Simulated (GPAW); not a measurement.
# Optical spectrum of BaS, level by level, part 2 of 2

Aim: to see which settings the spectrum of BaS depends on, and what each costs.

GPAW 26.7.0; DFT, revPBE, plane-wave PAW (GPAW data sets), scalar-relativistic, RPA, optical limit.

So far. Step 8 (Bootstrap kernel with scissors of 2 eV): ε∞ goes from 4.36 to 4.26 and the main peak, at 6.86 eV before, now lies at 7.54 eV, at about the same cost with the bands' step included (this step alone took 20 s, against 20 s). Kernel and scissors change together here, so their effects are mixed. Step 9 (Coarser mesh, 8×8×8): Against step 3 (now k-mesh 8×8×8), the gap on the k-mesh stays at 2.24 eV.

**10. Dielectric function on the coarser mesh, 8×8×8 (continued)**

The Im ε has structure finer than the step of the table below, so its rows give means over 0.5 eV, whole bins alone (the curve runs from 0 to 25.0 eV). Peaks (eV: height): base run 6.87: 6.65, 19.33: 1.71; dielectric function on the coarser mesh, 8×8×8 5.51: 5.63, 5.92: 7.25, 6.82: 7.13, 7.79: 6.12, 8.58: 3.22, 19.33: 1.78.

The runs together. The Im ε by photon energy; means over each step:

```
photon energy (eV)  base run  dielectric function on the coarser mesh, 8×8×8
               0.5    0.0118                                          0.0119
               1.0    0.0264                                          0.0267
               1.5    0.0498                                          0.0511
               2.0     0.118                                           0.137
               2.5     0.721                                           0.669
               3.0      1.34                                            1.42
               3.5      1.62                                            1.56
               4.0      2.21                                            2.21
               4.5      2.75                                            2.83
               5.0      3.68                                            3.55
               5.5      4.70                                            4.59
               6.0      5.74                                            6.10
               6.5      5.86                                            5.54
               7.0      6.00                                            6.40
               7.5      4.86                                            4.47
               8.0      3.61                                            3.67
               8.5      2.40                                            2.68
               9.0      1.80                                            1.51
               9.5      1.41                                            1.55
              10.0      1.22                                            1.22
              10.5      1.12                                            1.00
              11.0      1.01                                            1.14
              11.5     0.840                                           0.826
              12.0     0.699                                           0.686
              12.5     0.612                                           0.558
              13.0     0.564                                           0.599
              13.5     0.586                                           0.637
              14.0     0.805                                           0.758
              14.5      1.18                                            1.15
              15.0      1.32                                            1.33
              15.5      1.32                                            1.37
              16.0      1.21                                            1.17
              16.5      1.16                                            1.19
              17.0      1.13                                            1.11
              17.5      1.11                                            1.12
              18.0      1.12                                            1.11
              18.5      1.12                                            1.15
              19.0      1.25                                            1.24
              19.5      1.43                                            1.45
              20.0      1.01                                           0.966
              20.5     0.890                                           0.907
              21.0     0.855                                           0.893
              21.5     0.848                                           0.788
              22.0     0.711                                           0.750
              22.5     0.647                                           0.657
              23.0     0.693                                           0.649
              23.5     0.656                                           0.652
              24.0     0.540                                           0.596
              24.5     0.510                                           0.490
```

ε∞ stays at 4.36 and the main peak, at 6.86 eV before, now lies at 5.91 eV (another peak of like height takes the lead), in 23 % of the base run's time with the bands' step included (this step alone took 6.1 s, against 20 s).

**11. Cost and result**

Times include the step that made the bands; memory is that of the last step alone.

Times are for 1 thread of Arm Neoverse V2, shared host. The runs compared:

```
no.                                             run  electronic dielectric constant ε∞, mean over x, y and z (by symmetry where fewer were run)  main peak of Im epsilon, first axis (eV)     time  memory (GiB)
  1                        dielectric function, RPA                                                                                       4.361                                     6.859  3.1 min          0.31
  2                       local-field cutoff, 15 eV                                                                                       4.439                                     6.830  3.1 min          0.24
  3                                     ALDA kernel                                                                                       4.606                                     6.702  3.2 min          0.73
  4                                scissors of 2 eV                                                                                       3.593                                     8.859  3.1 min          0.31
  5          bootstrap kernel with scissors of 2 eV                                                                                       4.257                                     7.543  3.1 min          0.31
  6  dielectric function on the coarser mesh, 8×8×8                                                                                       4.364                                     5.915     42 s          0.29
```

**12. Summary of results**

```yaml
electronic_dielectric_constant_eps_infinity_mean_over_x_y_and_z_by_symmetry_where_fewer_were_run_rpa: 4.36
main_peak_of_im_epsilon_first_axis: 6.86 eV
```

ε∞ moves most in “scissors of 2 eV” (-18 %), “ALDA kernel” (+6 %) and “bootstrap kernel with scissors of 2 eV” (-2 %). It changes by under 1 % in “dielectric function on the coarser mesh, 8×8×8”. On the mesh the gap is 2.24 eV and the least direct gap 2.37 eV, so on this mesh the band edges lie at different points. Across the runs of step 11 the electronic dielectric constant ε∞, mean over x, y and z (by symmetry where fewer were run) runs from 3.59 (scissors of 2 eV) to 4.61 (ALDA kernel), while the wall time spans a factor of 4.5. In the base spectrum excitons and phonon-assisted transitions are missing; revPBE gaps are as a rule too small, which pulls the onset down and ε∞ up. Long-range and bootstrap kernels model the attraction of electron and hole only roughly. Spin-orbit coupling is left out although heavy atoms are present. The sum runs over mesh points, so small or evenly spaced maxima can still be ripples of the mesh.

[Machine, clock and banner lines and Python warnings are left out of the logs.]

[Logs are printed without paths, hosts, clocks, repeated set-up lines and the standing remarks that a program may print on its own settings, such as how far it seeks lower states.]

[Hosts, paths, dates, database ids (printed as entryN), source tags and the programs' standing remarks are cut or masked in the printed files.]
